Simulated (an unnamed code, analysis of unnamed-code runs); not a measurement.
# Does Se_S go to the (001) surface of InS?, part 2 of 2

How does the energy of Se_S change with depth under the (001) face of InS? Model: a cell of 48 host atoms with 1 S taken out and 1 Se put in, a symmetric slab with vacuum.

unnamed code; plane-wave PAW DFT, PBE and LDA; a slab with vacuum, neutral defects.

So far. Step 2 (The clean slab): On a dense mesh the slab's energy differs by 15 meV an atom, so the supercells take one more k-point along each vector. Step 3 (Does the supercell reconstruct?): Atoms end at most 0.67 Å from the small cell's positions: the larger cell lets the slab distort, and the defects are built on the new structure.

### Step 4. The defect, layer by layer

Level of this step: plane-wave PAW DFT, PBE, periodic cell with vacuum; relaxation of a neutral defect in a slab (unnamed code).

Each layer's defect is relaxed from random displacements. Layer 1 is shown in full.

Input file layer1_M0.relax/input.yaml:

```yaml
crystal:
  lattice:
    - [11.864796, 0.0, 0.0]
    - [0.0, 9.413942, 0.0]
    - [0.0, 0.0, 21.0]
  atoms:
    - { symbol: In, position: [0.16647209, 0.32811807, 0.55578272] }
    - { symbol: In, position: [0.16589302, 0.1709504, 0.44315927] }
    - { symbol: In, position: [0.33329391, 0.06172276, 0.71840776] }
    - { symbol: In, position: [0.33305918, 0.43879004, 0.28074121] }
    - { symbol: S, position: [0.16597858, 0.30104061, 0.6784147] }
    - { symbol: S, position: [0.16427152, 0.19833507, 0.32055869] }
    - { symbol: S, position: [0.33315551, 0.50226798, 0.55502609] }
    - { symbol: S, position: [0.33265439, -0.00324719, 0.44389067] }
    - { symbol: In, position: [0.16741433, 0.80156065, 0.56774398] }
    - { symbol: In, position: [0.16806176, 0.69826724, 0.43111912] }
    - { symbol: In, position: [0.33382894, 0.51290763, 0.67388101] }
    - { symbol: In, position: [0.33436192, 0.98643866, 0.32496828] }
    - { symbol: S, position: [0.16720918, 0.68528093, 0.68799868] }
    - { symbol: S, position: [0.16794407, 0.81404198, 0.31089336] }
    - { symbol: S, position: [0.33408249, 0.96355331, 0.59665566] }
    - { symbol: S, position: [0.33472117, 0.53618216, 0.40243184] }
    - { symbol: In, position: [0.49983239, 0.32817667, 0.55582154] }
    - { symbol: In, position: [0.49932753, 0.17079106, 0.4432725] }
    - { symbol: In, position: [0.66669907, 0.06137855, 0.71839546] }
    - { symbol: In, position: [0.66595604, 0.43760949, 0.28069216] }
    - { symbol: S, position: [0.49929969, 0.30124363, 0.67848375] }
    - { symbol: S, position: [0.49784539, 0.19836967, 0.32072134] }
    - { symbol: S, position: [0.66649466, 0.50236212, 0.55505688] }
    - { symbol: S, position: [0.66601134, -0.00344985, 0.44394649] }
    - { symbol: In, position: [0.50073272, 0.80155792, 0.5676999] }
    - { symbol: In, position: [0.50153939, 0.69828339, 0.43111268] }
    - { symbol: In, position: [0.66712393, 0.51314728, 0.67390215] }
    - { symbol: In, position: [0.66758948, 0.98668432, 0.32502042] }
    - { symbol: Se, position: [0.50053245, 0.6854546, 0.6879608] }
    - { symbol: S, position: [0.50125486, 0.81415919, 0.31084959] }
    - { symbol: S, position: [0.66728468, 0.96380819, 0.59657244] }
    - { symbol: S, position: [0.66810148, 0.5362946, 0.40235782] }
    - { symbol: In, position: [0.83314045, 0.32814988, 0.55586577] }
    - { symbol: In, position: [0.83250615, 0.17083611, 0.4432802] }
    - { symbol: In, position: [0.99996645, 0.06154136, 0.71842514] }
    - { symbol: In, position: [0.99899006, 0.43723651, 0.28071506] }
    - { symbol: S, position: [0.8326395, 0.30139187, 0.67855643] }
    - { symbol: S, position: [0.83088548, 0.19873608, 0.32083106] }
    - { symbol: S, position: [0.99988524, 0.50226914, 0.55503748] }
    - { symbol: S, position: [0.9993531, -0.00319723, 0.44391151] }
    - { symbol: In, position: [0.83406748, 0.80172038, 0.56776917] }
    - { symbol: In, position: [0.83486146, 0.69819936, 0.43117638] }
    - { symbol: In, position: [1.00042441, 0.51299148, 0.67388603] }
    - { symbol: In, position: [1.00109681, 0.98638548, 0.32499699] }
    - { symbol: S, position: [0.8338815, 0.68557982, 0.68793518] }
    - { symbol: S, position: [0.8345486, 0.81445602, 0.31080969] }
    - { symbol: S, position: [1.00080293, 0.96375216, 0.5966208] }
    - { symbol: S, position: [1.00137623, 0.53611642, 0.40233456] }
basis:
  ecutwfc: 420
  xc_grid: 2
hamiltonian:
  xc: pbe
kpoints:
  mp_grid: { grid: [2, 2, 1] }
scf:
  occupations: { method: fermi_dirac, width: 0.01 }
  max_iter: 80
output:
  forces: true
relax:
  f_tol: 0.03
  max_steps: 90
  random_displacement: { amplitude: 0.05, seed: 4300 }
```

Command:

```console
> dft run input.yaml --threads 8 --pin off --max-ram 18841MiB --backend cpu --events-out ev --progress --plain --runs-dir out
```

Numbers of over 12 decimals in the logs are rounded to 6 here.

The log of the run:

```text
[...]
Crystal: 48 atoms, lattice volume = 2345.585 Å³
Basis set: ecut = 420 eV, 45839 PW (Γ), exchange–correlation on 160×128×288 points (8 copies of the dense FFT grid, shifted against one another)
Bands: 281, of which v1, the nominal top of the filled ones, is band 233 counted from 1 (232 counted from 0)
Symmetry: 1 space group operations
k-points: 4
[...]
SCF iter   1: F=—  HF=-160583.140075 eV  |F-HF|=—  |Δ(HF+E_count)|=         —  Δρ=1.53e-3  dr2=2.04e-1  ethr=1.77e-3  ⟨swp⟩=6.8  Hψ=4913  notcnv=0  defer=19
[...]
SCF iter   7: F=-160583.109355 eV  HF=-160583.109353 eV  |F-HF|=2.12e-6  |Δ(HF+E_count)|=   5.74e-6  Δρ=1.08e-5  dr2=3.85e-6  ethr=4.83e-9  ⟨swp⟩=2.2  Hψ=3231  notcnv=0
SCF 1 converged in 7 iterations: F = -160583.109355 eV  dr2 = 3.85e-6
[...]
relax step   1: F+E_penalty+E_count = -160583.10935464 eV  Δ(F+E_penalty+E_count) = +0.000e0 eV  max|allowed force component| = 9.423e-1 eV/Å  Δτ_max = 0.0000 Å  (7 SCF iters, dr2 threshold 2.25e-5 eV, accepted)
[...]
relax step   2: F+E_penalty+E_count = -160583.42227496 eV  Δ(F+E_penalty+E_count) = -3.129e-1 eV  max|allowed force component| = 4.342e-1 eV/Å  Δτ_max = 0.1947 Å  (6 SCF iters, dr2 threshold 5.55e-5 eV, accepted)
[...]
relax step   4: F+E_penalty+E_count = -160583.44054981 eV  Δ(F+E_penalty+E_count) = -1.827e-2 eV  max|allowed force component| = 3.254e-1 eV/Å  Δτ_max = 0.1000 Å  (9 SCF iters, accepted)
[...]
relax step   6: F+E_penalty+E_count = -160583.49204525 eV  Δ(F+E_penalty+E_count) = -1.700e-2 eV  max|allowed force component| = 3.549e-2 eV/Å  Δτ_max = 0.0454 Å  (6 SCF iters, dr2 threshold 1.96e-5 eV, accepted)
[...]
relax step   7: F+E_penalty+E_count = -160583.49409618 eV  Δ(F+E_penalty+E_count) = -2.051e-3 eV  max|allowed force component| = 1.777e-2 eV/Å  Δτ_max = 0.0250 Å  (8 SCF iters, accepted)
SCF converged after 8 iterations
Free energy (F): -160583.494096 eV
[...]
Internal energy: -160583.494096 eV  (E = F + TS)
E sigma→0 (E₀):  -160583.494096 eV
Fermi energy:    1.608942 eV
[...]
--- Forces (eV/Å), atoms counted from 1 ---
  atom   1  In     0.00561765    -0.00212907    -0.01066259
  atom   2  In    -0.00411975     0.00874501     0.00024602
  [... 4 atoms left out ...]
  atom   7  S      0.00041872     0.00261597     0.00783438
  [... 3 atoms left out ...]
  atom  11  In     0.00835417     0.00262573    -0.00671556
  [... 1 atom left out ...]
  atom  13  S      0.00539850    -0.00517849    -0.00525402
  [... 1 atom left out ...]
  atom  15  S      0.00359313    -0.00600129     0.00117222
  [... 5 atoms left out ...]
  atom  21  S      0.00025833     0.01173922    -0.00754605
  [... 1 atom left out ...]
  atom  23  S     -0.00122942     0.00423108     0.00818617
  [... 1 atom left out ...]
  atom  25  In    -0.00007344    -0.00138419    -0.00153503
  [... 1 atom left out ...]
  atom  27  In    -0.00950447     0.00069882    -0.00682116
  [... 1 atom left out ...]
  atom  29  Se    -0.00036326    -0.00488994    -0.00665106
  [... 1 atom left out ...]
  atom  31  S     -0.00214356    -0.00428636     0.00041315
  [... 17 atoms left out ...]
  max |Σ_I F_I| component: 5.90e-6 eV/Å
--- Relaxed structure (7 steps of the walk, 6 accepted, 0 SCFs on fresh bases) ---
  F+E_penalty+E_count = -160583.49409618 eV   max|allowed force component| = 1.777e-2 eV/Å
  atoms:
    - { symbol: In, position: [0.167756, 0.327569, 0.555686] }
    - { symbol: In, position: [0.167517, 0.170676, 0.442900] }
    [... 4 atoms left out ...]
    - { symbol: S, position: [0.334205, 0.502087, 0.556151] }
    [... 3 atoms left out ...]
    - { symbol: In, position: [0.329113, 0.508262, 0.675301] }
    [... 1 atom left out ...]
    - { symbol: S, position: [0.165171, 0.687783, 0.686928] }
    [... 1 atom left out ...]
    - { symbol: S, position: [0.333753, 0.964487, 0.596198] }
    [... 5 atoms left out ...]
    - { symbol: S, position: [0.500216, 0.292211, 0.677208] }
    [... 1 atom left out ...]
    - { symbol: S, position: [0.666763, 0.502058, 0.556141] }
    [... 1 atom left out ...]
    - { symbol: In, position: [0.500681, 0.803456, 0.566482] }
    [... 1 atom left out ...]
    - { symbol: In, position: [0.672359, 0.508735, 0.675267] }
    [... 1 atom left out ...]
    - { symbol: Se, position: [0.500686, 0.688222, 0.696184] }
    [... 1 atom left out ...]
    - { symbol: S, position: [0.667652, 0.964469, 0.596122] }
    [... 17 atoms left out ...]
```

Wall time 1.7 min (8 threads of Intel Xeon at 2.80GHz (Skylake/Cascade Lake), shared host); peak memory 12 GiB; 13 min of CPU time.

The steps of the relaxation:

```tsv
step	energy less that of the first step (eV)	largest force component (eV/Å)
1	0.0000	0.9423
2	-0.3129	0.4342
3	-0.2549	0.3305
4	-0.3312	0.3254
5	-0.3657	0.2134
6	-0.3827	0.0355
7	-0.3847	0.0178
```

Relaxation step 3 was tried and not accepted.

The atoms that moved most (Å, from the sites as typed, ahead of the random displacement, the mean shift of all atoms taken out):

```tsv
atom	dx	dy	dz	length
Se29	-0.003	0.029	0.173	0.176
In35	0.002	-0.104	-0.001	0.104
S21	0.006	-0.082	-0.026	0.086
In11	-0.061	-0.041	0.030	0.079
In27	0.057	-0.038	0.029	0.075
S47	-0.005	0.037	-0.030	0.048
S13	-0.029	0.027	-0.022	0.045
S45	0.024	0.027	-0.023	0.042
```

Neighbours of Se29 at the end:

```tsv
atom	distance (Å)
In27	2.683
In11	2.684
In25	2.932
S21	3.749
S15	3.885
S31	3.886
S23	3.950
S7	3.952
S13	3.986
S45	3.987
```

All relaxations:

```tsv
layer	depth (Å)	moment (μB)	outcome	structures computed	largest displacement from the input (Å)	time
1	0.64	0	converged	7	0.18	1.7 min
2	3.43	0	converged	5	0.10	79 s
```

The relaxation ends 8.0 meV an atom lower than the displaced start, with a largest force component of 0.018 eV/Å.

### Step 5. Energies and states

Single points on the relaxed structures give the energies, all at one sampling, and show where the defect's states lie.

Input file layer1_M0.point.pbe/input.yaml:

```yaml
crystal:
  lattice:
    - [11.864796, 0.0, 0.0]
    - [0.0, 9.413942, 0.0]
    - [0.0, 0.0, 21.0]
  atoms:
    - { symbol: In, position: [0.16775596, 0.32756894, 0.55568566] }
    - { symbol: In, position: [0.16751713, 0.17067622, 0.44289972] }
[... 8 atom lines left out ...]
    - { symbol: In, position: [0.32911341, 0.5082621, 0.67530079] }
[... 3 atom lines left out ...]
    - { symbol: S, position: [0.33375323, 0.96448688, 0.59619752] }
[... 5 atom lines left out ...]
    - { symbol: S, position: [0.50021597, 0.29221142, 0.67720838] }
[... 3 atom lines left out ...]
    - { symbol: In, position: [0.50068123, 0.80345634, 0.56648175] }
[... 1 atom line left out ...]
    - { symbol: In, position: [0.67235882, 0.50873462, 0.67526711] }
[... 1 atom line left out ...]
    - { symbol: Se, position: [0.5006859, 0.68822168, 0.6961841] }
[... 18 atom lines left out ...]
    - { symbol: S, position: [1.0006678, 0.53616377, 0.40183533] }
basis:
  ecutwfc: 420
  xc_grid: 2
hamiltonian:
  xc: pbe
kpoints:
  mp_grid: { grid: [2, 2, 1] }
scf:
  occupations: { method: fermi_dirac, width: 0.01 }
  max_iter: 80
output:
  forces: true
  eigenvalues: true
  eigenstates: { localisation: true }
  populations: true
checkpoint:
  write: "../layer1_M0.point.pbe.run"
  compress: false
  write_wavefunctions: false
  write_every: 100000
```

The log of the run:

```text
[...]
Crystal: 48 atoms, lattice volume = 2345.585 Å³
Basis set: ecut = 420 eV, 45839 PW (Γ), exchange–correlation on 160×128×288 points (8 copies of the dense FFT grid, shifted against one another)
Bands: 281, of which v1, the nominal top of the filled ones, is band 233 counted from 1 (232 counted from 0)
Symmetry: 1 space group operations
[...]
k-points: 4
[...]
SCF iter   1: F=—  HF=-160583.529719 eV  |F-HF|=—  |Δ(HF+E_count)|=         —  Δρ=1.55e-3  dr2=2.48e-1  ethr=1.77e-3  ⟨swp⟩=6.8  Hψ=4918  notcnv=0  defer=17
[...]
SCF iter   9: F=-160583.494096 eV  HF=-160583.494096 eV  |F-HF|=5.39e-8  |Δ(HF+E_count)|=   5.63e-7  Δρ=1.52e-6  dr2=7.21e-8  ethr=2.15e-11  ⟨swp⟩=13.5  Hψ=6136  notcnv=0
SCF 1 converged in 9 iterations: F = -160583.494096 eV  dr2 = 7.21e-8
[...]
SCF converged after 9 iterations
Free energy (F): -160583.494096 eV
[...]
Internal energy: -160583.494096 eV  (E = F + TS)
E sigma→0 (E₀):  -160583.494096 eV
Fermi energy:    1.608920 eV
[...]
--- Forces (eV/Å), atoms counted from 1 ---
  atom   1  In     0.00561958    -0.00214220    -0.01066870
  atom   2  In    -0.00411375     0.00874552     0.00024717
  [... 4 atoms left out ...]
  atom   7  S      0.00040905     0.00263386     0.00782851
  [... 3 atoms left out ...]
  atom  11  In     0.00836341     0.00259937    -0.00671114
  [... 1 atom left out ...]
  atom  13  S      0.00538153    -0.00516279    -0.00527210
  [... 1 atom left out ...]
  atom  15  S      0.00357805    -0.00603093     0.00114808
  [... 5 atoms left out ...]
  atom  21  S      0.00025475     0.01175666    -0.00755295
  [... 1 atom left out ...]
  atom  23  S     -0.00122429     0.00424820     0.00817967
  [... 1 atom left out ...]
  atom  25  In    -0.00007037    -0.00138122    -0.00153176
  [... 1 atom left out ...]
  atom  27  In    -0.00950827     0.00067289    -0.00681721
  [... 1 atom left out ...]
  atom  29  Se    -0.00036765    -0.00489484    -0.00666137
  [... 1 atom left out ...]
  atom  31  S     -0.00213292    -0.00431637     0.00038657
  [... 17 atoms left out ...]
  max |Σ_I F_I| component: 4.01e-5 eV/Å
--- Band table (eV) ---
[...]
[... further k-points left out ...]
--- Löwdin populations: 48 sites ---
  site symbol       q [e]
     0     In     12.6329
     1     In     12.6353
  [... 4 atoms left out ...]
     6      S      6.2897
  [... 3 atoms left out ...]
    10     In     12.4929
  [... 1 atom left out ...]
    12      S      6.3233
  [... 1 atom left out ...]
    14      S      6.3368
  [... 5 atoms left out ...]
    20      S      6.3231
  [... 1 atom left out ...]
    22      S      6.2898
  [... 1 atom left out ...]
    24     In     12.6853
  [... 1 atom left out ...]
    26     In     12.4928
  [... 1 atom left out ...]
    28     Se     16.2295
  [... 1 atom left out ...]
    30      S      6.3369
  [... 17 atoms left out ...]
  spilling = 0.002780 (of n_electrons = 466.000000)
```

Elapsed: 31 s, on 8 threads; peak memory 12 GiB.

From eigenstates.tsv, first k-point; energies on the run's zero. The participation number counts the atoms that a state is spread over, of 48; bands count from 0.

```tsv
spin	band	energy (eV)	occupation	participation	largest share on	share
both	227	0.752	2.00	16.9	S47	0.16
both	228	0.800	2.00	14.8	S16	0.14
both	229	0.802	2.00	21.0	S31	0.09
both	230	0.893	2.00	13.8	S48	0.18
both	231	0.920	2.00	14.1	S31	0.13
both	232	1.199	2.00	29.4	S40	0.05
both	233	2.019	0.00	43.2	In25	0.03
both	234	2.452	0.00	31.0	In44	0.06
both	235	2.471	0.00	29.8	In36	0.06
both	236	2.609	0.00	23.9	In12	0.09
both	237	2.642	0.00	15.6	In44	0.16
```

Under PBE, periodic cell with vacuum at the first k-point of a 2×2×1 Γ-centred mesh, the highest filled state is spread over 29 of 48 atoms, and the lowest empty one, 0.82 eV above it, is spread over 43 of 48 atoms.

Valence electrons by atom (Löwdin), nearest atoms first, with the excess over far atoms of the same element, which can also hold differences between inequivalent host sites (the log counts sites from 0):

```tsv
atom	distance from the centre (Å)	electrons	excess
Se29	0.17	16.229	-
In11	2.64	12.493	-0.144
In27	2.64	12.493	-0.144
In25	2.78	12.685	0.049
S21	3.71	6.323	0.004
S15	3.81	6.337	0.018
S23	3.81	6.290	-0.029
S7	3.81	6.290	-0.029
```

Against the clean slab and S (S12 rings, Pnnm; not the stable S8 form) and Se (trigonal (grey) selenium):

```tsv
layer	depth (Å)	total moment (μB)	formation energy (eV)	against the deepest layer (eV)
1	0.64	0	-0.05	-0.30
2	3.43	0	0.25	0.00
```

### Step 6. The same structures under LDA

LDA on the same structures tests whether the order of the layers belongs to the functional.

layer1_M0.point.lda/input.yaml, as its differences from layer1_M0.point.pbe/input.yaml of step 5:

```diff
@@ -26,3 +26,3 @@
 hamiltonian:
-  xc: pbe
+  xc: lda
 kpoints:
@@ -38,3 +38,3 @@
 checkpoint:
-  write: "../layer1_M0.point.pbe.run"
+  write: "../layer1_M0.point.lda.run"
   compress: false
```

The log of the run:

```text
[...]
Crystal: 48 atoms, lattice volume = 2345.585 Å³
Basis set: ecut = 420 eV, 45839 PW (Γ), exchange–correlation on 160×128×288 points (8 copies of the dense FFT grid, shifted against one another)
Bands: 281, of which v1, the nominal top of the filled ones, is band 233 counted from 1 (232 counted from 0)
Symmetry: 1 space group operations
[...]
k-points: 4
[...]
SCF iter   1: F=—  HF=-156369.637601 eV  |F-HF|=—  |Δ(HF+E_count)|=         —  Δρ=5.83e-3  dr2=1.18e0  ethr=1.77e-3  ⟨swp⟩=6.8  Hψ=4912  notcnv=0  defer=18
[...]
SCF iter  10: F=-156369.326689 eV  HF=-156369.326689 eV  |F-HF|=9.95e-9  |Δ(HF+E_count)|=   2.72e-8  Δρ=7.88e-7  dr2=2.58e-8  ethr=2.15e-11  ⟨swp⟩=14.5  Hψ=5464  notcnv=0
SCF 1 converged in 10 iterations: F = -156369.326689 eV  dr2 = 2.58e-8
[...]
SCF converged after 10 iterations
Free energy (F): -156369.326689 eV
[...]
atom  25  In     0.00014950     0.09438197     0.09922102
  [... 1 atom left out ...]
  atom  27  In     0.00993755     0.05865675    -0.31768258
  [... 1 atom left out ...]
  atom  29  Se     0.00028249    -0.22107401    -0.37299498
  [... 1 atom left out ...]
  atom  31  S     -0.00307751    -0.21119501    -0.02339628
  [... 17 atoms left out ...]
  max |Σ_I F_I| component: 1.84e-5 eV/Å
--- Band table (eV) ---
[...]
[... further k-points left out ...]
--- Löwdin populations: 48 sites ---
  site symbol       q [e]
     0     In     12.6786
     1     In     12.6808
  [... 4 atoms left out ...]
     6      S      6.2435
  [... 3 atoms left out ...]
    10     In     12.5515
  [... 1 atom left out ...]
    12      S      6.2778
  [... 1 atom left out ...]
    14      S      6.2885
  [... 5 atoms left out ...]
    20      S      6.2735
  [... 1 atom left out ...]
    22      S      6.2435
  [... 1 atom left out ...]
    24     In     12.7320
  [... 1 atom left out ...]
    26     In     12.5513
  [... 1 atom left out ...]
    28     Se     16.1981
  [... 1 atom left out ...]
    30      S      6.2886
  [... 17 atoms left out ...]
  spilling = 0.002802 (of n_electrons = 466.000000)
[key lines of the parts left out:]
Fermi energy:    1.271656 eV
```

Wall time 33 s (8 threads); peak memory 12 GiB.

Against the clean slab and S (S12 rings, Pnnm; not the stable S8 form) and Se (trigonal (grey) selenium):

```tsv
layer	depth (Å)	total moment (μB)	formation energy (eV)	against the deepest layer (eV)
1	0.64	0	0.03	-0.28
2	3.43	0	0.30	0.00
```

The highest layer obtained now stands −0.28 eV from the deepest, against −0.30 eV before.

### Step 7. Results

| Property | Result |
| --- | --- |
| highest less deepest of the layers obtained (PBE) | -0.30 eV |
| layer of the lowest energy (PBE) | 1 |
| highest less deepest of the layers obtained (LDA) | -0.28 eV |
| layer of the lowest energy (LDA) | 1 |

**Reading.** Under PBE Se_S is 0.30 eV lower in layer 1 than in layer 2, 3.4 Å down, so it segregates to the surface. At 600 K the Boltzmann factor between the best layer and the deepest is about 337 a site, entropy of vibration left out. The functionals give the same layer as lowest. The clean slab's gap at this sampling is 0.80 eV. Limits: neutral states alone; one site a layer, which need not be the same crystallographic site in every layer, at most four layers; one defect on one side of the slab, 9.4 Å from its images and with no dipole correction; the deepest layer of so thin a slab is not yet bulk, and the thickness was not varied; the in-plane lattice is the database's, not relaxed here; no adsorbates, no temperature.

[Logs are printed without paths, hosts, clocks, repeated set-up lines and the standing remarks that a program may print on its own settings, such as how far it seeks lower states.]

[Hosts, paths, dates, database ids (printed as entryN), source tags and the programs' standing remarks are cut or masked in the printed files.]

[Maps of the electrostatic potential energy from the unnamed code leave out the sawtooth potential of an applied field or a dipole correction, so their vacuum need not be flat.]
